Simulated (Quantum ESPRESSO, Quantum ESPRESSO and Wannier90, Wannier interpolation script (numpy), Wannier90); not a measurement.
## Pt: Hall response under strain

Aim: follow the Hall conductivities of Pt as the cell is strained.

Main program and level: Quantum ESPRESSO and Wannier90; PBE, plane waves, spinors with spin–orbit coupling; Wannier interpolation.

## 1. Starting point

Symmetry: Fm-3m, No. 225, cubic system. The conventional cell has a = 3.922 Å, b = 3.922 Å, c = 3.922 Å, α = 90.00°, β = 90.00°, γ = 90.00°. Nearest to Pt lie 12 Pt at 2.77 Å.

As a file:

```cif
data_structure
_symmetry_space_group_name_H-M 'P 1'
_symmetry_Int_Tables_number 1
_cell_length_a 2.7731
_cell_length_b 2.7731
_cell_length_c 2.7731
_cell_angle_alpha 60.000
_cell_angle_beta 60.000
_cell_angle_gamma 60.000
_cell_volume 15.08
loop_
_atom_site_label
_atom_site_type_symbol
_atom_site_fract_x
_atom_site_fract_y
_atom_site_fract_z
_atom_site_occupancy
Pt1 Pt 0.00000 0.00000 0.00000 1
```

The cell is taken from the Crystallography Open Database. 

## 2. The state with spin–orbit coupling, Quantum ESPRESSO

Without spin–orbit coupling the spin Hall conductivity of a non-magnetic crystal vanishes, so the run uses two-component states. It also sets the energy scale for the windows of the Wannier step.

scf.in reads:

```
&control
  calculation = 'scf', prefix = 'w', outdir = './tmp', pseudo_dir = './pseudo'
/
&system
  ibrav = 0, nat = 1, ntyp = 1
  ecutwfc = 71
  occupations = 'smearing', smearing = 'fd', degauss = 0.003675
  nbnd = 29
  noncolin = .true., lspinorb = .true.
/
&electrons
  conv_thr = 1e-09, mixing_beta = 0.4, mixing_mode = 'plain', electron_maxstep = 100
/
CELL_PARAMETERS angstrom
 0.00000000 1.96090000 1.96090000
 1.96090000 0.00000000 1.96090000
 1.96090000 1.96090000 0.00000000
ATOMIC_SPECIES
 Pt 1.0 Pt.upf
ATOMIC_POSITIONS crystal
 Pt 0.00000000 0.00000000 0.00000000
K_POINTS automatic
 9 9 9 0 0 0
```

Command:

```console
$ OMP_NUM_THREADS=1 mpirun -n 4 pw.x -nk 4 -in scf.in > scf.out
```

Log:

```text
[excerpt: banner, timings and solver notes left out]
Program PWSCF v.7.5 starts
     bravais-lattice index     =            0
     lattice parameter (alat)  =       5.2405  a.u.
     unit-cell volume          =     101.7637 (a.u.)^3
     number of atoms/cell      =            1
     number of atomic types    =            1
     number of electrons       =        18.00
     number of Kohn-Sham states=           29
[...]
Called by electrons:
     Called by c_bands:
     Called by *egterg:
     Called by h_psi:
                                        0.00s GPU  (     305 calls)
     General routines
     Parallel routines
=------------------------------------------------------------------------------=
   JOB DONE.
=------------------------------------------------------------------------------=
=------------------------------------------------------------------------------=
   JOB DONE.
=------------------------------------------------------------------------------=
[key lines of the parts left out:]
!    total energy              =    -261.62955407 Ry
the Fermi energy is    23.6483 ev
convergence has been achieved in   8 iterations
```

It took 10 s on 4 MPI ranks of Arm Neoverse V1, shared host; 40 s of CPU time.

This step gave:

* Fermi energy: 23.65 eV

The run, held to time reversal, converged; its Fermi energy lies at 23.65 eV on this program's zero.

## 3. States on the Wannier mesh

This interface needs every point of a uniform mesh, without symmetry, and many empty states for the outer window.

nscf.in reads:

```
&control
  calculation = 'nscf', prefix = 'w', outdir = './tmp', pseudo_dir = './pseudo', verbosity = 'low'
/
&system
  ibrav = 0, nat = 1, ntyp = 1
  ecutwfc = 71
  occupations = 'smearing', smearing = 'fd', degauss = 0.003675
  nbnd = 46
  noncolin = .true., lspinorb = .true.
  nosym = .true., noinv = .true.
/
&electrons
  conv_thr = 1e-09, mixing_beta = 0.4, mixing_mode = 'plain', electron_maxstep = 100, diago_full_acc = .true.
/
CELL_PARAMETERS angstrom
 0.00000000 1.96090000 1.96090000
 1.96090000 0.00000000 1.96090000
 1.96090000 1.96090000 0.00000000
ATOMIC_SPECIES
 Pt 1.0 Pt.upf
ATOMIC_POSITIONS crystal
 Pt 0.00000000 0.00000000 0.00000000
K_POINTS crystal
216
 0.0000000000 0.0000000000 0.0000000000 0.00462963
 0.0000000000 0.0000000000 0.1666666667 0.00462963
 0.0000000000 0.0000000000 0.3333333333 0.00462963
 ... (the rest of the uniform mesh)
```

Command:

```console
$ OMP_NUM_THREADS=1 mpirun -n 4 pw.x -nk 4 -in nscf.in > nscf.out
```

Log:

```text
[excerpt: banner, timings and solver notes left out]
[banner, memory and clock lines left out]
     bravais-lattice index     =            0
     lattice parameter (alat)  =       5.2405  a.u.
     unit-cell volume          =     101.7637 (a.u.)^3
     number of atoms/cell      =            1
     number of atomic types    =            1
     number of electrons       =        18.00
     number of Kohn-Sham states=           46
     kinetic-energy cutoff     =      71.0000  Ry
     charge density cutoff     =     284.0000  Ry
[...]
Dense  grid:     8291 G-vectors     FFT dimensions: (  30,  30,  30)
     The potential is recalculated from file :
     ./tmp/w.save/charge-density
     Starting wfcs are   20 randomized atomic wfcs +   26 random wfcs
     Band Structure Calculation
     End of band structure calculation
     Number of k-points >= 100: set verbosity='high' to print the bands.
     the Fermi energy is    23.6476 ev
     (compare with:    23.6483 eV, computed in scf)
     XML data file, pseudopotentials, collected wavefunctions
                                        0.00s GPU  (    1792 calls)
                                        0.00s GPU  (    1792 calls)
```

It took 72 s on 4 MPI ranks; 4.8 min of CPU time.

## 4. The interface to Wannier90

Overlaps between neighbouring points give spreads and the position operator; the spin matrices serve the spin current.

pw2wan.in reads:

```
&inputpp
  outdir = './tmp', prefix = 'w', seedname = 'w'
  write_mmn = .true., write_amn = .true., write_spn = .true., spn_formatted = .true.
/
```

Command:

```console
$ OMP_NUM_THREADS=1 mpirun -n 4 pw2wannier90.x -in pw2wan.in > pw2wannier90.out
```

Log:

```text
[excerpt: banner, timings and solver notes left out]
[banner, memory and clock lines left out]
     Reading nscf_save data
     ./tmp/w.save/
     IMPORTANT: XC functional enforced from input :
     Exchange-correlation= PBE
                           (   1   4   3   4   0   0   0)
     Any further DFT definition will be discarded
     Please, verify this is what you really want
     Reading collected, re-writing distributed wavefunctions
      Spin CASE ( non-collinear )
  Wannier mode is: standalone
  -----------------
  *** Reading nnkp
  -----------------
[...]
0.000000    0.000000    0.000000  1  1  1    1.000000
[... cut ...]
  *** Compute  A projections
  Number of local k points =      216
  AMN calculated
  ---------------
  *** Compute  M
  ---------------
  Number of local k points =      216
  MMN calculated
  ------------------
  *** Compute  Spin
  ------------------
  Number of local k points =      216
  SPIN calculated
  *** Orbital terms are not computed
  *** SHC terms are not computed
  ----------------
  *** Write bands
  ----------------
  *** Plot info is not printed
  *** Parity info is not printed
  ------------
  *** Stop pp
  ------------
     Internal routines:
     Internal routines:
```

It took 21 s on 4 MPI ranks; 85 s of CPU time.

## 5. Wannier90

The subspace is chosen for smoothness across the zone with the frozen states kept; with no localisation steps the functions are the projections of the trial orbitals on that subspace.

w.win reads:

```
num_wann = 18
num_bands = 38
exclude_bands = 1-8
dis_win_max = 64.78
dis_froz_max = 26.65
dis_num_iter = 40
dis_conv_tol = 1e-7
dis_mix_ratio = 0.8
num_iter = 0
conv_tol = 1e-6
conv_window = 4
num_print_cycles = 50
guiding_centres = true
spinors = true
spn_formatted = true
write_u_matrices = true
begin projections
f=0.000000,0.000000,0.000000:s;p;d
end projections
begin unit_cell_cart
ang
 0.00000000 1.96090000 1.96090000
 1.96090000 0.00000000 1.96090000
 1.96090000 1.96090000 0.00000000
end unit_cell_cart
begin atoms_frac
Pt 0.00000000 0.00000000 0.00000000
end atoms_frac
mp_grid = 6 6 6
begin kpoints
 0.0000000000 0.0000000000 0.0000000000
 0.0000000000 0.0000000000 0.1666666667
 0.0000000000 0.0000000000 0.3333333333
 ... (the rest of the uniform mesh)
end kpoints
```

Command:

```console
$ OMP_NUM_THREADS=1 mpirun -n 4 wannier90.x w > wannier90.out
```

Log:

```text
[excerpt: banners, tables of k-points and intermediate centres left out]
                                    SYSTEM
                                    ------
                              Lattice Vectors (Ang)
                    a_1     0.000000   1.960900   1.960900
                    a_2     1.960900   0.000000   1.960900
                    a_3     1.960900   1.960900   0.000000
                   Unit Cell Volume:      15.07983  (Ang^3)
                        Reciprocal-Space Vectors (Ang^-1)
                    b_1    -1.602118   1.602118   1.602118
[...]
 All done: wannier90 exiting
```

Wannier90's subspace iteration was stopped at its cap, which is common practice; the check of the interpolation is the first test of the model.

Read from the output:

```yaml
gauge_invariant_spread: 14.10 Å²
diagonal_spread: 0.001519 Å²
off_diagonal_spread: 10.17 Å²
total_spread: 24.27 Å²
```

Interpolated by postw90 (geninterp) along a path through the zone, the model misses the run's bands near the Fermi energy by 5.5 meV r.m.s. (24 meV at most).

## 6. Interpolation on dense meshes

The spin Berry curvature peaks sharply where spin–orbit coupling splits states near the Fermi energy, so the sum is repeated on finer meshes, and a temperature smooths the occupation step.

A script takes Wannier90's subspace and gauge as they are, with no iterations of its own, and reads the exact spin matrices. Pairs of states closer than 0.02 eV are damped in the spin and orbital sums (the key broadening serves the optics alone). Meshes are rounded to multiples of the Wannier mesh, and the results are averaged over the point group, which imposes its zeros and equalities. The key l_leaves_out drops the listed p shells from the orbital operator. 

berry.in reads:

```
seed = w
model = wannier90
reduce_mesh = true
fermi_energy = 23.64831
temperature = 100
threads = 4
electrons = 10
meshes = 42 42 42  90 90 90  138 138 138
outer_window = 13.17 64.78
frozen_window = 13.17 26.65
l_leaves_out = 2  # p shells of the metals
broadening = 0.05
```

Command:

```console
$ python berry.py berry.in
```

Log:

```text
Wannier interpolation of Berry-phase quantities

 bands 38, functions 18, k-points 216 (6 6 6), neighbours 8
 states in the outer window: 32 to 36; frozen: 10 to 12
 subspace: Omega_I = 14.1008 A^2 [...]; least singular value of the projections 1.25e-01; [...]; share on the trial orbitals 0.9939
 total spread 24.2687 A^2
   n      centre (A)                     spread (A^2)
   1    0.0000    0.0000    0.0000     1.8538
   2    0.0000    0.0000    0.0000     1.8538
   3    0.0000    0.0000    0.0000     2.0572
   4    0.0000    0.0000    0.0000     2.0572
   5    0.0000    0.0000    0.0000     2.0573
   6    0.0000    0.0000    0.0000     2.0573
[...]
sums are averaged over 96 operations of the point group (48 with time reversal)
 Fermi level of the model for 10 electrons at 100 K: 23.6685 eV (+20 meV from the typed one)
 model ready after 4 s

 anomalous Hall conductivity at the Fermi level (S/cm)
   mesh            T = 0: yz          zx          xy    |  T: yz          zx          xy       seconds   points summed
   42   42   42          0.0         0.0         0.0  |         0.0         0.0         0.0      11.1     74088
   90   90   90          0.0         0.0         0.0  |         0.0         0.0         0.0       4.1     25920
  138  138  138          0.0         0.0         0.0  |         0.0         0.0         0.0      11.9     78624
 mesh 42 42 42: spin Hall z:xy x:yz y:zx    2183.9    2183.9    2183.9; orbital    1532.3    1532.3    1532.3; Nernst   0.000   0.000   0.000
 mesh 90 90 90: spin Hall z:xy x:yz y:zx    2181.1    2181.1    2181.1; orbital    1531.5    1531.5    1531.5; Nernst   0.000   0.000   0.000
 mesh 138 138 138: spin Hall z:xy x:yz y:zx    2182.7    2182.7    2182.7; orbital    1531.4    1531.4    1531.4; Nernst   0.000   0.000   0.000
 largest part removed by the averaging on the shifted mesh 42 42 42 (noise of model and mesh): ahc 0, shc 2, ohc 2

 at the Fermi level, T = 100 K: states below 9.999, density of states 1.776 /eV a cell
[...]
plasma energies xx yy zz (eV):    7.622    7.622    7.622
[...]
spin Hall conductivity ((hbar/e) S/cm); rows current, columns field
   x         0.0        0.0        0.0
             0.0        0.0     2182.7
             0.0    -2182.7        0.0
   y         0.0        0.0    -2182.7
             0.0        0.0        0.0
          2182.7        0.0        0.0
   z         0.0     2182.7        0.0
         -2182.7        0.0        0.0
             0.0        0.0        0.0
 orbital (atom-centred) Hall conductivity ((hbar/e) S/cm); rows current, columns field
   x         0.0        0.0        0.0
             0.0        0.0     1531.4
             0.0    -1531.4        0.0
   y         0.0        0.0    -1531.4
             0.0        0.0        0.0
          1531.4        0.0        0.0
   z         0.0     1531.4        0.0
         -1531.4        0.0        0.0
             0.0        0.0        0.0
[...]
done after 31 s
```

The job ended after 31 s (4 threads; peak memory 0.26 GiB).

Counting electrons on the dense mesh moves the Fermi energy by +20 meV from the typed one; the mesh and smearing of the self-consistent run and the miss of the model all enter. All sums of the script use the moved value.

The model follows the run's bands within 1.5 eV of the Fermi energy to 5.5 meV r.m.s. and 24 meV at worst, inside the 50 and 400 meV that were set as limits.

On the meshes from coarse to fine the spin Hall component z:xy at 100 K reads 2184, 2181 and 2183 (hbar/e) S/cm. The last step changes it by under 1 %, so at the Fermi energy the sum has settled for this model.

T = 100 K, mesh [138, 138, 138]. Table of spin Hall conductivity, z:xy = x:yz = y:zx by shift of the Fermi energy, zero at the neutral filling:

| shift of the Fermi energy (eV) | spin Hall conductivity, z:xy = x:yz = y:zx ((hbar/e) S/cm) |
| --- | --- |
| -1.50 | -451 |
| -1.40 | -227 |
| -1.35 | -166 |
| -1.25 | -54.9 |
| -1.20 | 2 |
| -1.10 | 120 |
| -1.00 | 249 |
| -0.95 | 309 |
| -0.85 | 398 |
| -0.75 | 520 |
| -0.70 | 585 |
| -0.60 | 723 |
| -0.55 | 794 |
| -0.45 | 934 |
| -0.35 | 1095 |
| -0.30 | 1221 |
| -0.20 | 1583 |
| -0.10 | 1951 |
| -0.05 | 2098 |
| 0.00 | 2183 |
| 0.05 | 2203 |
| 0.10 | 2182 |
| 0.20 | 2088 |
| 0.30 | 1954 |
| 0.35 | 1872 |
| 0.45 | 1699 |
| 0.55 | 1530 |
| 0.60 | 1451 |
| 0.70 | 1297 |
| 0.75 | 1221 |
| 0.85 | 1080 |
| 0.95 | 938 |
| 1.00 | 881 |
| 1.10 | 798 |
| 1.20 | 733 |
| 1.25 | 705 |
| 1.35 | 653 |
| 1.40 | 629 |
| 1.50 | 589 |

## 7. SCF on spinors, Quantum ESPRESSO

The cell is changed (volume strain -0.030, counted from the unstrained cell), and the chain is run anew.

The cell differs from the one that the last finished run ended in (a 2.773 → 2.745 Å, b 2.773 → 2.745 Å, c 2.773 → 2.745 Å).

Changes to scf.in since step 2:

```diff
@@ -14,5 +14,5 @@
 CELL_PARAMETERS angstrom
- 0.00000000 1.96090000 1.96090000
- 1.96090000 0.00000000 1.96090000
- 1.96090000 1.96090000 0.00000000
+ 0.00000000 1.94109157 1.94109157
+ 1.94109157 0.00000000 1.94109157
+ 1.94109157 1.94109157 0.00000000
 ATOMIC_SPECIES
```

Command:

```console
$ OMP_NUM_THREADS=1 mpirun -n 4 pw.x -nk 4 -in scf.in > scf.out
```

Log:

```text
[excerpt: banner, timings and solver notes left out]
[banner, memory and clock lines left out]
     bravais-lattice index     =            0
     lattice parameter (alat)  =       5.1875  a.u.
     unit-cell volume          =      98.7108 (a.u.)^3
     number of atoms/cell      =            1
     number of atomic types    =            1
     number of electrons       =        18.00
     number of Kohn-Sham states=           29
[...]
The total energy is F=E-TS. E is the sum of the following terms:
     one-electron contribution =     -48.46364362 Ry
     hartree contribution      =      37.07842255 Ry
     xc contribution           =     -47.75385340 Ry
     ewald contribution        =    -202.48665189 Ry
     convergence has been achieved in   8 iterations
     XML data file, charge density, pseudopotentials, collected wavefunctions
                                        0.00s GPU  (     299 calls)
                                        0.00s GPU  (     299 calls)
[key lines of the parts left out:]
!    total energy              =    -261.62647512 Ry
the Fermi energy is    24.6165 ev
```

The job ended after 9.9 s (4 MPI ranks; 39 s of CPU time).

Read from the output:

```
Fermi energy : 24.62 eV
```

The run, held to time reversal, converged; its Fermi energy lies at 24.62 eV on this program's zero.

## 8. Wannier90

Wannier90 is run for this member, with no localisation steps.

Changes to w.win since step 5:

```diff
@@ -3,4 +3,4 @@
 exclude_bands = 1-8
-dis_win_max = 64.78
-dis_froz_max = 26.65
+dis_win_max = 66.53
+dis_froz_max = 27.62
 dis_num_iter = 40
@@ -21,5 +21,5 @@
 ang
- 0.00000000 1.96090000 1.96090000
- 1.96090000 0.00000000 1.96090000
- 1.96090000 1.96090000 0.00000000
+ 0.00000000 1.94109157 1.94109157
+ 1.94109157 0.00000000 1.94109157
+ 1.94109157 1.94109157 0.00000000
 end unit_cell_cart
```

Command:

```console
$ OMP_NUM_THREADS=1 mpirun -n 4 wannier90.x w > wannier90.out
```

Log:

```text
[excerpt: banners, tables of k-points and intermediate centres left out]
                                    SYSTEM
                                    ------
                              Lattice Vectors (Ang)
                    a_1     0.000000   1.941092   1.941092
                    a_2     1.941092   0.000000   1.941092
                    a_3     1.941092   1.941092   0.000000
                   Unit Cell Volume:      14.62743  (Ang^3)
                        Reciprocal-Space Vectors (Ang^-1)
                    b_1    -1.618467   1.618467   1.618467
[...]
 All done: wannier90 exiting
```

Wannier90's subspace iteration was stopped at its cap, which is common practice; the check of the interpolation is the first test of the model.

This step gave:

- gauge-invariant spread: 14.01 Å²
- diagonal spread: 0.001631 Å²
- off-diagonal spread: 10.11 Å²
- total spread: 24.12 Å²

Interpolated by postw90 (geninterp) along a path through the zone, the model misses the run's bands near the Fermi energy by 6.2 meV r.m.s. (25 meV at most).

[end of part 1 of 2]

[Logs and program files are shortened in this print: banners, set-up blocks, solver, clock and traceback lines can be left out without a mark of their own.]

[Logs are printed without paths, hosts, clocks, repeated set-up lines and the standing remarks that a program may print on its own settings, such as how far it seeks lower states.]

[Hosts, paths, dates, database ids (printed as entryN), source tags and the programs' standing remarks are cut or masked in the printed files.]

[Where a cell is said to come from a database of computed structures, the database is the Materials Project.]

[Lattice constants of own cells that a recipe calls measured were typed without a cited source.]
